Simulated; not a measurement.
## Dielectric response of CaF2 (110) films

How well do thin fluorite CaF2 (110) films screen a perpendicular field?

Method: plane-wave DFT, PBE, built-in PAW, in the first sound run; inputs show where later runs differ.

Experimental background.

For CaF2, fluorite (Bridgman-grown crystal machined into a cylinder, 15 K), “Microwave characterisation of CaF2 at cryogenic temperatures using a dielectric resonator technique” (2012, arxiv:1209.0110) gives, by TE011 dielectric resonator: static dielectric constant (real relative permittivity at 29.25 GHz, 15 K) 6.483 ± 0.026 [Microwave value at 29.25 GHz; abstract gives 6.484 at 15 K; uncertainty dominated by …].

### 1. The structure

The cell holds 12 atoms: 4 Ca and 8 F. Its edges and angles: a = 3.861 Å, b = 5.460 Å, c = 23.791 Å, α = 90.0°, β = 90.0°, γ = 90.0°. It derives from CaF2 (fluorite CaF2). Vacuum lies along c.

### 2. Relaxing the film, 12 atoms, units 4

The structure is relaxed first, because levels and dipoles at a surface follow the positions of the outer atoms.

Input file input.yaml:

```yaml
crystal:
  lattice:
    - [3.86080303, 0.0, 0.0]
    - [0.0, 5.46, 0.0]
    - [0.0, 0.0, 23.7912045379]
  atoms:
    - { symbol: Ca, position: [0.5, 0.5, 0.3782910607] }
    - { symbol: F, position: [0.0, 0.75, 0.3782910607] }
    - { symbol: F, position: [0.0, 0.25, 0.3782910607] }
    - { symbol: Ca, position: [0.0, 0.0, 0.4594303536] }
    - { symbol: F, position: [0.5, 0.25, 0.4594303536] }
    - { symbol: F, position: [0.5, 0.75, 0.4594303536] }
    - { symbol: Ca, position: [0.5, 0.5, 0.5405696464] }
    - { symbol: F, position: [0.0, 0.75, 0.5405696464] }
    - { symbol: F, position: [0.0, 0.25, 0.5405696464] }
    - { symbol: Ca, position: [0.0, 0.0, 0.6217089393] }
    - { symbol: F, position: [0.5, 0.25, 0.6217089393] }
    - { symbol: F, position: [0.5, 0.75, 0.6217089393] }
kpoints:
  mp_grid: { grid: [8, 6, 1] }
hamiltonian:
  xc: pbe
scf:
  occupations: { method: fixed }
  convergence: { dr2_threshold: 1.0e-09 }
efield:
  axis: 3
  dipole_correction: true
  ramp_position: 0.97
  ramp_width: 0.06
relax:
  f_tol: 0.003
  max_steps: 100
output:
  write_potential: true
  write_density: true
  volumetric_format: npy
```

Command:

```bash
$ dft run input.yaml --threads 16 --pin off --max-ram 32768MiB --backend cpu --events-out ev --progress --plain --runs-dir out
```

Numbers of over 12 decimals in the logs are rounded to 6 here.

Log:

```text
Engine: dft, aarch64-unknown-linux-gnu
Pseudopotentials: kind: paw
Pseudopotential: Ca, paw, valence charge 10, recommended cutoff 420 eV (normal), Ca.paw
Pseudopotential: F, paw, valence charge 7, recommended cutoff 420 eV (normal), F.paw
Functional definition: PBE
  parameter kappa = 0.804
  parameter beta = 0.066725
  exchange = pbe_x(kappa = kappa, mu = beta*pi^2/3)
  correlation = pbe_c(beta = beta)
Crystal: 12 atoms, lattice volume = 501.518 Å³
Basis set: ecut = 420 eV, 9829 PW (Γ), exchange–correlation on 54×80×320 points (8 copies of the dense FFT grid, shifted against one another)
Bands: 60, of which v1, the nominal top of the filled ones, is band 48 counted from 1 (47 counted from 0)
Symmetry: 4 space group operations
k-points: 20 of 48
Non-local potential: Ca, projectors of the file, l = 0: 3, l = 1: 2, l = 2: 2
Non-local potential: F, projectors of the file, l = 0: 2, l = 1: 2, l = 2: 1
PAW form: soft (Blöchl's): semilocal exchange-correlation on the pseudo side does not see the compensation charge
PAW one-centre angular grid: Ca, 110 points (default); XC on 64 Gauss nodes
PAW one-centre angular grid: F, 110 points (default); XC on 64 Gauss nodes
Initial density: superposition of atomic densities (neutral atoms: chi_scale 0, normalization atom), corrected by the library's trained network
Initial wavefunctions: pseudopotential atomic-orbital guess
Functional: x = pbe(κ = 0.804, μ = 0.219515), c = pbe(β = 0.066725)
SCF iter   1: F=—  HF=-13757.373383 eV  |F-HF|=—  |Δ(HF+E_count)|=         —  Δρ=9.36e-4  dr2=5.62e-3  ethr=1.77e-3  p=0.000 e·Å  D=4.83e-14 V/Å  ΔV_dip=-0.00 eV  dr2_dipole=4.40e-11  V_vac-E_F(+/−)=6.02/6.02 eV  ⟨swp⟩=5.7  Hψ=4055  notcnv=0  defer=200
efield: sawtooth ramp at fractional position 0.9700 (set: `efield.ramp_position`, or a place that a band, a saddle search or an elastic batch's reference lends), width 0.0600; the density the first Hamiltonian is built on has a dipole p = 0.000 e·Å; the dipole correction subtracts the counter field D = 4.83e-14 V/Å, which shifts the + side's vacuum level by -0.00 eV against the − side's; the planar-averaged density in the ramp window peaks in size at 4.8e-7 e/Å³
preconditioner: auto → Resta (q_TF=auto, 2.071 Å⁻¹)  ε∞=1.8  [insulator: Δε(μ)=4.978 eV  Ē_g=17.012 eV  n_scr=78 (ndim 8)  ℏωp=15.6 eV  f_vac=0.653  ε∞_Penn≈1.8  vacuum switching on, ρ_ref=2.1e-2 e/Å³]
SCF iter   2: F=—  HF=-13757.378384 eV  |F-HF|=—  |Δ(HF+E_count)|=   5.00e-3  Δρ=6.92e-4  dr2=1.57e-3  ethr=5.85e-6  p=0.000 e·Å  D=1.66e-6 V/Å  ΔV_dip=-0.00 eV  dr2_dipole=2.39e-11  V_vac-E_F(+/−)=5.93/5.93 eV  ⟨swp⟩=4.4  Hψ=2955  notcnv=0  defer=200
density mixer auto → msr1: gapped (density of states about μ 0.00 of a free-electron gas's, 78 screened modes)
SCF iter   3: F=—  HF=-13757.378604 eV  |F-HF|=—  |Δ(HF+E_count)|=   2.20e-4  Δρ=1.69e-4  dr2=1.58e-4  ethr=1.64e-6  p=0.000 e·Å  D=9.49e-7 V/Å  ΔV_dip=-0.00 eV  dr2_dipole=7.41e-12  V_vac-E_F(+/−)=5.94/5.94 eV  ⟨swp⟩=2.8  Hψ=1869  notcnv=0  defer=200
SCF iter   4: F=—  HF=-13757.378973 eV  |F-HF|=—  |Δ(HF+E_count)|=   3.68e-4  Δρ=6.58e-5  dr2=1.92e-5  ethr=1.65e-7  p=-0.000 e·Å  D=-1.47e-7 V/Å  ΔV_dip=0.00 eV  dr2_dipole=1.36e-15  V_vac-E_F(+/−)=5.92/5.92 eV  ⟨swp⟩=3.0  Hψ=1629  notcnv=0  defer=200
SCF iter   5: F=—  HF=-13757.379014 eV  |F-HF|=—  |Δ(HF+E_count)|=   4.15e-5  Δρ=2.72e-5  dr2=2.54e-6  ethr=2.00e-8  p=-0.000 e·Å  D=-2.42e-7 V/Å  ΔV_dip=0.00 eV  dr2_dipole=1.69e-13  V_vac-E_F(+/−)=5.91/5.91 eV  ⟨swp⟩=2.4  Hψ=1641  notcnv=0  defer=200
SCF iter   6: F=—  HF=-13757.378674 eV  |F-HF|=—  |Δ(HF+E_count)|=   3.40e-4  Δρ=7.68e-6  dr2=1.73e-7  ethr=2.64e-9  p=-0.000 e·Å  D=-1.72e-7 V/Å  ΔV_dip=0.00 eV  dr2_dipole=2.80e-14  V_vac-E_F(+/−)=5.91/5.91 eV  ⟨swp⟩=2.0  Hψ=2040  notcnv=0  defer=200
SCF iter   7: F=—  HF=-13757.378674 eV  |F-HF|=—  |Δ(HF+E_count)|=   1.04e-7  Δρ=1.67e-6  dr2=9.25e-9  ethr=1.80e-10  p=-0.000 e·Å  D=-9.83e-8 V/Å  ΔV_dip=0.00 eV  dr2_dipole=1.87e-16  V_vac-E_F(+/−)=5.91/5.91 eV  ⟨swp⟩=2.0  Hψ=1548  notcnv=0  defer=200
SCF iter   8: F=-13757.378674 eV  HF=-13757.378674 eV  |F-HF|=1.49e-9  |Δ(HF+E_count)|=   2.58e-8  Δρ=2.71e-7  dr2=2.66e-10  ethr=1.04e-12  p=-0.000 e·Å  D=-9.02e-8 V/Å  ΔV_dip=0.00 eV  dr2_dipole=5.31e-14  V_vac-E_F(+/−)=5.91/5.91 eV  ⟨swp⟩=5.8  Hψ=7118  notcnv=0
SCF 1 converged in 8 iterations: F = -13757.378674 eV  dr2 = 2.66e-10
  greatest PAW one-centre occupation: 0.995 electrons in one spin orbital (limit 2), on the Ca atom at site 3 (counted from 0), in its partial waves of l = 0
relax step   1: F+E_penalty+E_count = -13757.37867448 eV  Δ(F+E_penalty+E_count) = +0.000e0 eV  max|allowed force component| = 1.204e0 eV/Å  Δτ_max = 0.0000 Å  (8 SCF iters, accepted)
Initial density: handed on by an earlier stage of this run
Initial wavefunctions: those handed on with the density
iter 1 solved again at ethr=5.68e-4 eV; its pass at ethr=3.10e-3 eV (dr2=5.45e-1 eV) is discarded
SCF iter   1: F=—  HF=-13757.767571 eV  |F-HF|=—  |Δ(HF+E_count)|=         —  Δρ=6.86e-3  dr2=5.46e-1  ethr=5.68e-4  p=-0.000 e·Å  D=-9.02e-8 V/Å  ΔV_dip=0.00 eV  dr2_dipole=5.59e-13  V_vac-E_F(+/−)=6.05/6.05 eV  ⟨swp⟩=1.3  Hψ=5265  notcnv=0  defer=171
efield: sawtooth ramp at fractional position 0.9700 (set: `efield.ramp_position`, or a place that a band, a saddle search or an elastic batch's reference lends), width 0.0600; the density the first Hamiltonian is built on has a dipole p = -0.000 e·Å; the dipole correction subtracts the counter field D = -9.02e-8 V/Å, which shifts the + side's vacuum level by +0.00 eV against the − side's; the planar-averaged density in the ramp window peaks in size at 2.1e-6 e/Å³
preconditioner: auto → Resta (q_TF=auto, 2.071 Å⁻¹)  ε∞=1.8  [insulator: Δε(μ)=5.790 eV  Ē_g=17.165 eV  n_scr=78 (ndim 8)  ℏωp=15.6 eV  f_vac=0.655  ε∞_Penn≈1.8  vacuum switching on, ρ_ref=2.1e-2 e/Å³]
SCF iter   2: F=—  HF=-13757.597211 eV  |F-HF|=—  |Δ(HF+E_count)|=   1.70e-1  Δρ=3.07e-3  dr2=8.47e-2  ethr=5.68e-4  p=-0.000 e·Å  D=-4.40e-6 V/Å  ΔV_dip=0.00 eV  dr2_dipole=1.22e-10  V_vac-E_F(+/−)=6.56/6.56 eV  ⟨swp⟩=4.0  Hψ=1628  notcnv=0  defer=196  κ⁻¹=1.0e0(r=1)
density mixer auto → broyden: gapped, where msr1 would fit the directions that read negative (density of states about μ 0.00 of a free-electron gas's, 78 screened modes)
SCF iter   3: F=—  HF=-13757.588061 eV  |F-HF|=—  |Δ(HF+E_count)|=   9.15e-3  Δρ=1.23e-3  dr2=5.86e-3  ethr=8.83e-5  p=-0.000 e·Å  D=-2.60e-6 V/Å  ΔV_dip=0.00 eV  dr2_dipole=4.20e-11  V_vac-E_F(+/−)=7.01/7.01 eV  ⟨swp⟩=4.1  Hψ=1903  notcnv=0  defer=199  κ⁻¹=7.7e-2(r=2)
[...]
SCF 3 converged in 9 iterations: F = -13757.714264 eV  dr2 = 2.89e-10
relax step   3: F+E_penalty+E_count = -13757.71426433 eV  Δ(F+E_penalty+E_count) = -1.242e-1 eV  max|allowed force component| = 2.243e-1 eV/Å  Δτ_max = 0.0574 Å  (9 SCF iters, accepted)
[...]
relax step   4: F+E_penalty+E_count = -13757.72428641 eV  Δ(F+E_penalty+E_count) = -1.002e-2 eV  max|allowed force component| = 6.126e-2 eV/Å  Δτ_max = 0.0553 Å  (9 SCF iters, accepted)
[...]
relax step   5: F+E_penalty+E_count = -13757.72861764 eV  Δ(F+E_penalty+E_count) = -4.331e-3 eV  max|allowed force component| = 2.984e-2 eV/Å  Δτ_max = 0.0260 Å  (8 SCF iters, accepted)
SCF iter   1: F=—  HF=-13757.729304 eV  |F-HF|=—  |Δ(HF+E_count)|=         —  Δρ=1.51e-4  dr2=1.62e-4  ethr=1.76e-6  p=-0.000 e·Å  D=-2.16e-7 V/Å  ΔV_dip=0.00 eV  dr2_dipole=8.56e-13  V_vac-E_F(+/−)=6.82/6.82 eV  ⟨swp⟩=3.4  Hψ=2690  notcnv=0  defer=200
efield: sawtooth ramp at fractional position 0.9700 (set: `efield.ramp_position`, or a place that a band, a saddle search or an elastic batch's reference lends), width 0.0600; the density the first Hamiltonian is built on has a dipole p = -0.000 e·Å; the dipole correction subtracts the counter field D = -2.16e-7 V/Å, which shifts the + side's vacuum level by +0.00 eV against the − side's; the planar-averaged density in the ramp window peaks in size at 9.5e-7 e/Å³
preconditioner: auto → Resta (q_TF=auto, 2.071 Å⁻¹)  ε∞=1.8  [insulator: Δε(μ)=5.750 eV  Ē_g=17.330 eV  n_scr=78 (ndim 8)  ℏωp=15.6 eV  f_vac=0.654  ε∞_Penn≈1.8  vacuum switching on, ρ_ref=2.2e-2 e/Å³]
SCF iter   2: F=—  HF=-13757.729258 eV  |F-HF|=—  |Δ(HF+E_count)|=   4.61e-5  Δρ=6.59e-5  dr2=2.30e-5  ethr=1.69e-7  p=0.000 e·Å  D=7.13e-9 V/Å  ΔV_dip=-0.00 eV  dr2_dipole=2.92e-16  V_vac-E_F(+/−)=6.82/6.82 eV  ⟨swp⟩=2.0  Hψ=1874  notcnv=0  defer=200  κ⁻¹=1.0e0(r=1)
density mixer auto → broyden: gapped, where msr1 would fit the directions that read negative (density of states about μ 0.00 of a free-electron gas's, 78 screened modes)
SCF iter   3: F=—  HF=-13757.729259 eV  |F-HF|=—  |Δ(HF+E_count)|=   1.14e-6  Δρ=1.77e-5  dr2=9.86e-7  ethr=2.39e-8  p=0.000 e·Å  D=1.41e-8 V/Å  ΔV_dip=-0.00 eV  dr2_dipole=4.04e-16  V_vac-E_F(+/−)=6.82/6.82 eV  ⟨swp⟩=2.0  Hψ=1585  notcnv=0  defer=195  κ⁻¹=3.1e-2(r=2)
SCF iter   4: F=—  HF=-13757.728903 eV  |F-HF|=—  |Δ(HF+E_count)|=   3.57e-4  Δρ=7.56e-6  dr2=1.83e-7  ethr=1.03e-9  p=0.000 e·Å  D=2.49e-8 V/Å  ΔV_dip=-0.00 eV  dr2_dipole=8.44e-17  V_vac-E_F(+/−)=6.82/6.82 eV  ⟨swp⟩=2.0  Hψ=1640  notcnv=0  defer=149  κ⁻¹=6.2e-3(r=3)
SCF iter   5: F=—  HF=-13757.728903 eV  |F-HF|=—  |Δ(HF+E_count)|=   8.80e-8  Δρ=1.90e-6  dr2=1.60e-8  ethr=1.91e-10  p=0.000 e·Å  D=3.08e-8 V/Å  ΔV_dip=-0.00 eV  dr2_dipole=6.69e-17  V_vac-E_F(+/−)=6.82/6.82 eV  ⟨swp⟩=2.1  Hψ=1780  notcnv=0  defer=149  κ⁻¹=4.0e-4(r=4)
SCF iter   6: F=-13757.728903 eV  HF=-13757.728903 eV  |F-HF|=6.57e-10  |Δ(HF+E_count)|=   1.10e-8  Δρ=5.42e-7  dr2=8.12e-10  ethr=1.04e-12  p=0.000 e·Å  D=2.94e-8 V/Å  ΔV_dip=-0.00 eV  dr2_dipole=6.05e-14  V_vac-E_F(+/−)=6.82/6.82 eV  ⟨swp⟩=6.2  Hψ=7392  notcnv=0
SCF 6 converged in 6 iterations: F = -13757.728903 eV  dr2 = 8.12e-10
relax step   6: F+E_penalty+E_count = -13757.72890267 eV  Δ(F+E_penalty+E_count) = -2.850e-4 eV  max|allowed force component| = 2.670e-3 eV/Å  Δτ_max = 0.0048 Å  (6 SCF iters, accepted)
NSCF: frozen V_eff on 20 k-points
the band table was solved once a step of the walk had ended and its energy, with any forces and stress, was formed, with the checks that follow a solve (7640 applications of the Hamiltonian). They found nothing against the state; the energy, forces and stress were not computed again (output.eigenvalues in the input reference)
WARN: The output density's exchange-correlation potential varies sharply where the density is thin. Do not read a vacuum level from v_tot or v_xc, or from such a field of the output density. On a cell that repeats whose density bears no net charge and no dipole along the vacuum's axis use v_es (v_loc + v_h of the components); under efield.dipole_correction with no amplitude use v_es + v_field, which holds any externa [...]
SCF converged after 6 iterations
Stability not checked: this state was not tested for a lower state beside it, because the mixer in use, unlike msr1, does not test its closes by its own steps (another_mixer; see scf.mixing.algorithm and scf.lower_state_search)
Free energy (F): -13757.728903 eV
Harris-Foulkes:  -13757.728903 eV  (|F-HF|=6.57e-10)
Internal energy: -13757.728903 eV  (E = F + TS)
E sigma→0 (E₀):  -13757.728903 eV
Fermi energy:    -3.368048 eV
Dipole field:    D = 0.000000 V/Å  (p = 0.000001 e·Å, saw-weighted, corrected)
Work function:   Φ+ = 6.8219 eV   Φ− = 6.8220 eV
Levels:          The Fermi level and band energies are counted from a zero that moves with the ramp; work functions are not
--- Per-component energies (eV) ---
  E_band       = -1435.504153
  E_kinetic    = 2771.079425
  E_local      = -80342.899633  (includes V_loc(G=0)·N_el)
  E_nonlocal   = 840.093139
  E_hartree    = 38797.456714
  E_xc         = -1194.564417
  E_vxc        = -1512.163978  (∫ρ·V_xc dr)
  E_paw        = -5037.566163  (= ΣΔE_a)
  E_vpaw       = -786.542693  (= ΣTr[D̂ρ^β])
  E_aug_tail   = 0.016468  (compensation charges beyond the density's cutoff)
  E_efield     = 0.000000  (sawtooth field / dipole correction)
  E_vefield    = -0.000000  (∫n·V_field dr)
  E_ewald      = 30408.655565
  E_smearing   = -0.000000  (= −TS)
  E_closure    = 0.000000  (closes the sum)
  Σ components = -13757.728903   (vs F -13757.728903, Δ=0.00e0)
--- Forces (eV/Å), atoms counted from 1 ---
  atom   1  Ca     0.00000000     0.00000000     0.00118682
  atom   2  F      0.00000000     0.00050241     0.00014412
  atom   3  F      0.00000000    -0.00050241     0.00014412
  atom   4  Ca     0.00000000     0.00000000    -0.00266997
  atom   5  F      0.00000000     0.00072441     0.00076088
  atom   6  F      0.00000000    -0.00072441     0.00076088
  atom   7  Ca     0.00000000     0.00000000     0.00266825
  atom   8  F      0.00000000     0.00072432    -0.00075966
  atom   9  F      0.00000000    -0.00072432    -0.00075966
  atom  10  Ca     0.00000000     0.00000000    -0.00118756
  atom  11  F      0.00000000     0.00050263    -0.00014385
  atom  12  F      0.00000000    -0.00050263    -0.00014385
  max |Σ_I F_I| component: 5.01e-7 eV/Å
--- Band table (eV; the first three rows and the last of 20) ---
  k-point 0: bands = [... 44 lower, -4.1068, -4.0782, -3.3758, -3.3680, 2.3688, 2.5263, 3.5493, 4.1383, ... 8 higher]
  k-point 1: bands = [... 44 lower, -4.1294, -4.0950, -3.5212, -3.5143, 2.5238, 2.6520, 3.7004, 4.2462, ... 8 higher]
  k-point 2: bands = [... 44 lower, -4.1494, -4.1145, -3.8707, -3.8688, 2.9314, 2.9973, 4.1312, 4.2882, ... 8 higher]
  k-point 19: bands = [... 44 lower, -4.0886, -4.0886, -4.0357, -4.0357, 4.4844, 4.4844, 4.4886, 4.4886, ... 8 higher]
--- Relaxed structure (6 steps of the walk, 6 accepted, 0 SCFs on fresh bases) ---
  F+E_penalty+E_count = -13757.72890267 eV   max|allowed force component| = 2.670e-3 eV/Å
  atoms:
    - { symbol: Ca, position: [0.5, 0.500000, 0.384306] }
    - { symbol: F, position: [0, 0.738625, 0.375625] }
    - { symbol: F, position: [0, 0.261375, 0.375625] }
    - { symbol: Ca, position: [0, -2.1180994822671634e-19, 0.453406] }
    - { symbol: F, position: [0.5, 0.249424, 0.459966] }
    - { symbol: F, position: [0.5, 0.750576, 0.459966] }
    - { symbol: Ca, position: [0.5, 0.500000, 0.546594] }
    - { symbol: F, position: [0, 0.749424, 0.540034] }
    - { symbol: F, position: [0, 0.250576, 0.540034] }
    - { symbol: Ca, position: [0, -2.1180994822671634e-19, 0.615694] }
    - { symbol: F, position: [0.5, 0.238625, 0.624375] }
    - { symbol: F, position: [0.5, 0.761375, 0.624375] }
```

Elapsed: 22 s, on 16 threads of Arm Neoverse V1, shared host; peak memory 2.5 GiB; 5.6 min of CPU time.

Relaxation path:

```
step  energy less that of the first step (eV)  largest force component (eV/Å)
   1                                   0.0000                          1.2041
   2                                  -0.2114                          0.4121
   3                                  -0.3356                          0.2243
   4                                  -0.3456                          0.0613
   5                                  -0.3499                          0.0298
   6                                  -0.3502                          0.0027
```

The run keeps the 4 symmetry operations that it works with, so distortions that break them were not tested.

The atoms that moved most (Å):

```
atom     dx      dy      dz  length
 Ca7  0.000   0.000   0.143   0.143
 Ca4  0.000   0.000  -0.143   0.143
 Ca1  0.000   0.000   0.143   0.143
Ca10  0.000   0.000  -0.143   0.143
 F11  0.000  -0.062   0.063   0.089
 F12  0.000   0.062   0.063   0.089
  F2  0.000  -0.062  -0.063   0.089
  F3  0.000   0.062  -0.063   0.089
```

Numbers from this step:

```yaml
gap_on_the_k_mesh: 5.737 eV
dipole_along_the_normal: 6.61e-7 e·Å
ionisation_energy_upper_face: 6.822 eV
electron_affinity_upper_face: 1.085 eV
```

Running mean over 1.93 Å of the planar mean; the ramp of the sawtooth is left out. Table of electron's electrostatic potential energy less the highest filled level by z:

```
z (Å)  electron's electrostatic potential energy less the highest filled level (eV)
  3.0                                                                          6.82
  3.5                                                                          6.82
  4.0                                                                          6.82
  4.5                                                                          6.82
  5.0                                                                          6.82
  5.5                                                                          6.82
  6.0                                                                          6.82
  6.5                                                                          6.80
  7.0                                                                          6.72
  7.5                                                                          6.15
  8.0                                                                          3.80
  8.5                                                                          1.02
  9.0                                                                        -0.339
  9.5                                                                         -1.15
 10.0                                                                         -1.53
 10.5                                                                         -1.29
 11.0                                                                        -0.692
 11.5                                                                       -0.0420
 12.0                                                                         0.185
 12.5                                                                        -0.301
 13.0                                                                        -0.958
 13.5                                                                         -1.46
 14.0                                                                         -1.45
 14.5                                                                        -0.855
 15.0                                                                         0.105
 15.5                                                                          2.05
 16.0                                                                          4.99
 16.5                                                                          6.54
 17.0                                                                          6.77
 17.5                                                                          6.81
 18.0                                                                          6.82
 18.5                                                                          6.82
 19.0                                                                          6.82
 19.5                                                                          6.82
 20.0                                                                          6.82
 20.5                                                                          6.82
```

The relaxation took 6 steps and lowered the energy by 0.35 eV; the largest force on the free atoms ends at 0.0027 eV/Å.

The gap is 5.74 eV, with the valence edge 6.82 eV and the conduction edge 1.09 eV under the upper vacuum level.

(Continued in part 2 of 7.)

[Logs are printed without paths, hosts, clocks, repeated set-up lines and the standing remarks that a program may print on its own settings, such as how far it seeks lower states.]

[Hosts, paths, dates, database ids (printed as entryN), source tags and the programs' standing remarks are cut or masked in the printed files.]

[Maps of the electrostatic potential energy from the program leave out the sawtooth potential of an applied field or a dipole correction, so their vacuum need not be flat; planar profiles and work functions include it.]
